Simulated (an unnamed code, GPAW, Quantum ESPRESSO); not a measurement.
# GaP: valence-band photoemission, part 3 of 3

What would valence photoemission of GaP look like, and what sets its shape?

unnamed code, Quantum ESPRESSO 7.5 and GPAW 26.7.0; DFT, PBEsol, plane-wave PAW, default files, scalar-relativistic (the session's first sound run).

So far, gap on the path (eV): step 2 (the base run, PBEsol) 1.47; step 4 (with LDA) 1.44; step 8 (Quantum ESPRESSO: bands) 1.47; step 9 (GPAW, plane waves, PBEsol, GPAW) 1.49; step 10 (GPAW with atomic orbitals, PBEsol, GPAW) 1.56.

## 11. Other settings

This step: DFT, PBEsol, plane-wave PAW, default files, scalar-relativistic; changed: scf.mixing.preconditioner = "local_kerker", scf.occupations.method = "tetrahedron", hamiltonian.pseudopotentials = {"kind": "nc", "accuracy": "standard"} (unnamed code).

Some settings are changed to see whether the read-outs move.

The input, input.yaml:

```yaml
crystal:
  lattice:
    - [0.0, 2.72525, 2.72525]
    - [2.72525, 0.0, 2.72525]
    - [2.72525, 2.72525, 0.0]
  atoms:
    - { symbol: Ga, position: [0.0, 0.0, 0.0] }
    - { symbol: P, position: [0.75, 0.75, 0.75] }
kpoints:
  mp_grid: { grid: [10, 10, 10] }
scf:
  occupations: { method: tetrahedron }
  n_extra_bands: 8
  mixing: { preconditioner: local_kerker }
hamiltonian:
  xc: pbesol
  pseudopotentials: { kind: nc, accuracy: standard }
output:
  forces: true
  stress: true
  dos:
    projected: true
    de: 0.05
    e_range: [-36, 12]
    nscf_kmesh: { grid: [16, 16, 16] }
```

On the command line:

```sh
> dft run input.yaml --threads 2 --pin off --max-ram 6144MiB --backend cpu --events-out ev --progress --plain --runs-dir out
```

The job ended after 14 s (2 threads of Arm Neoverse V2, shared host; peak memory 0.47 GiB).

Numbers from this step:

```yaml
free_energy: -2266.7700 eV
fermi_energy: 7.520 eV
pressure: -0.4873 GPa
gap_on_the_k_mesh: 1.485 eV
share_of_occupied_states_in_no_projected_shell: 0.0023 of the occupied states in the window
```

Simulated valence spectra by photon energy, shown to 13 eV, since a deeper line would dwarf them at some energies; the 100 % can be that line's tail at the edge; this run's widths, added to any smearing of the DOS itself: Gaussian 0.6 eV, Lorentzian 0.2 eV plus 0.08 an eV of depth. Intensity against binding energy, zero at the valence-band maximum; values in % of the maximum within 13 eV:

```csv
binding energy (eV),21.2 eV,60 eV,1486.7 eV,5414.7 eV,5950 eV
-1,2.52,2.75,1.99,1.73,1.68
0,13.4,9.78,4.64,4.04,3.89
1,67.9,42.0,17.7,16.8,16.1
2,99.2,58.2,27.5,31.0,30.2
3,82.8,49.0,26.9,35.9,35.4
4,44.9,30.4,19.9,31.2,31.2
5,22.4,23.1,19.4,39.4,40.2
6,35.5,37.3,33.6,78.4,80.5
7,17.3,21.7,20.4,42.6,43.6
8,5.33,12.9,13.1,17.5,17.4
9,8.98,23.7,25.8,37.8,37.6
10,21.4,51.4,58.1,97.2,97.1
11,13.1,49.3,55.0,80.2,80.1
12,-,53.7,56.6,50.5,49.4
```

Spectra as before, but with a recipe of its own (widths, and in some runs the light), which changes peak heights and what is resolved: Gaussian 0.6 eV, Lorentzian 0.2 eV plus 0.08 times the binding energy, linear light, analyser at 0°, Fermi edge at 300 K; some photon energies differ too.

The two runs compared:

```csv
quantity,this run,base run,difference
gap on the k-mesh (eV),1.4852,1.4813,0.00386
```

The gap on the k-mesh moves by 0.00 eV at most against the base run, so this change doesn't matter for them.

## 12. Cross-check between programs

Each program ran the same cell and functional with its own potentials and basis. Levels are from each run's zero of energy. The LCAO run uses a double-zeta polarised basis, which isn't converged: its levels can miss those of plane waves by tenths of an eV or more, filled ones included.

```csv
quantity,unnamed code,QE,GPAW,GPAW LCAO
gap on the path (eV),1.47,1.47,1.49,1.56
```

## 13. Other settings

This step: DFT, PBEsol, plane-wave PAW, default files, scalar-relativistic; changed: kpoints.mp_grid.grid = [5, 5, 5] (unnamed code).

Other settings are tried.

input.yaml, the sections that differ from step 11:

```yaml
kpoints:
  mp_grid: { grid: [5, 5, 5] }
scf:
  occupations: { method: fermi_dirac, width: 0.02 }
  n_extra_bands: 8
hamiltonian:
  xc: pbesol
  pseudopotentials: { kind: paw }
# crystal, output: as in step 11
```

Run time: 3.4 s. Hardware: 2 threads; peak memory 0.3 GiB; 6.5 s of CPU time.

Residual by cycle:

cycle, log10 residual and a bar from the least value:
```
        1       -2.1 ##############################
        2       -2.9 #########################
        3       -4.1 ###################
        4       -4.7 ################
        5       -5.9 #########
        6       -7.6
```

The run finished with changed settings (kpoints.mp_grid.grid = [5, 5, 5]); it serves as a test.

The two runs compared:

```csv
quantity,this run,sound run,difference
free energy (eV),-4484.0,-4484.1,0.0486
energy at zero smearing (eV),-4484.0,-4484.1,0.0486
Fermi energy (eV),7.7410,7.7265,0.0145
pressure (GPa),-0.44153,-0.55361,0.112
gap on the k-mesh (eV),1.4686,1.4813,-0.0127
```

One result that differs is the pressure, -0.442 GPa against -0.554 GPa.

## 14. What came out

| Item | Value |
| --- | --- |
| least gap on the mesh and the path | 1.47 eV |
| strongest listed peak within 13 eV of the zero, at 1486.7 eV | 10.2 eV binding, mostly P 3s |
| strongest listed peak within 13 eV of the zero, at 21.2 eV | 2.4 eV binding, mostly P 3p |
| PBEsol (7.5 s on 2 threads) | gap 1.47 eV, highest Al Kα peak within 13 eV at 10.2 eV (P 3s) |
| spin–orbit (36 s on 2 threads) | gap 1.44 eV, highest Al Kα peak within 13 eV at 10.2 eV (P 3s) |
| LDA (6.8 s on 2 threads) | gap 1.44 eV, highest Al Kα peak within 13 eV at 10.2 eV (P 3s) |
| qe | gap 1.47 eV, highest Al Kα peak within 13 eV at 10.3 eV (P 3s) |
| other settings (14 s on 2 threads) | gap 1.49 eV, highest Al Kα peak within 13 eV at 10.3 eV (P 3s) |

What this shows: GaP is an insulator or semiconductor at the base level (gap 1.47 eV), and its valence spectrum changes with photon energy as the shells' cross sections do. At 21.2 eV the valence spectrum has its highest listed peaks within 10.8 eV at 2.4 eV (P 3p), 3.6 eV (P 3p), 6.4 eV (P 3p) and 9.9 eV (Ga 4p). At 1486.7 eV the valence spectrum has its highest listed peaks within 13 eV at 2.5 eV (mixed, P 3p leading), 6.4 eV (Ga 4s) and 10.2 eV (P 3s), and the deeper Ga 3d line at 14.5 eV is higher still (without the spin–orbit splitting that a measurement shows). The shell named is the one with most of the intensity, cross sections included, not always the one with most states there. In the main run, from 1486.7 eV towards hard X-rays the Ga 4s share grows by 17 points, as its cross section falls more slowly with photon energy than those of the shells it gains on. With spin-orbit coupling on, the gap on the path moves from 1.47 to 1.44 eV. With LDA, the gap on the path moves from 1.47 to 1.44 eV. The plane-wave programs agree on the gap on the path to 0.02 eV. At 21.2 eV the area is led by P 3p (67 %), at 5950 eV by Ga 3d (53 %), a shell that the model's window at 21.2 eV leaves out. These are Kohn–Sham levels; self-energy shifts and satellites are missing. Semilocal functionals underbind filled localised shells, so the Ga 3d peak should lie deeper in a measurement, and spin–orbit coupling splits d and f lines of heavy atoms. Each run has its own recipe for the spectra (widths, photon energies, in some runs the light), so peak heights and places can differ between runs for that reason too. Semilocal Kohn–Sham gaps are too small as a rule.

[Logs are printed without paths, hosts, clocks, repeated set-up lines and the standing remarks that a program may print on its own settings, such as how far it seeks lower states.]

[Hosts, paths, dates, database ids (printed as entryN), source tags and the programs' standing remarks are cut or masked in the printed files.]

[Maps of the electrostatic potential energy from the unnamed code leave out the sawtooth potential of an applied field or a dipole correction, so their vacuum need not be flat; work functions include it.]

[Peak lists hold at most the 14 tallest peaks of each spectrum; further lines can be left out.]
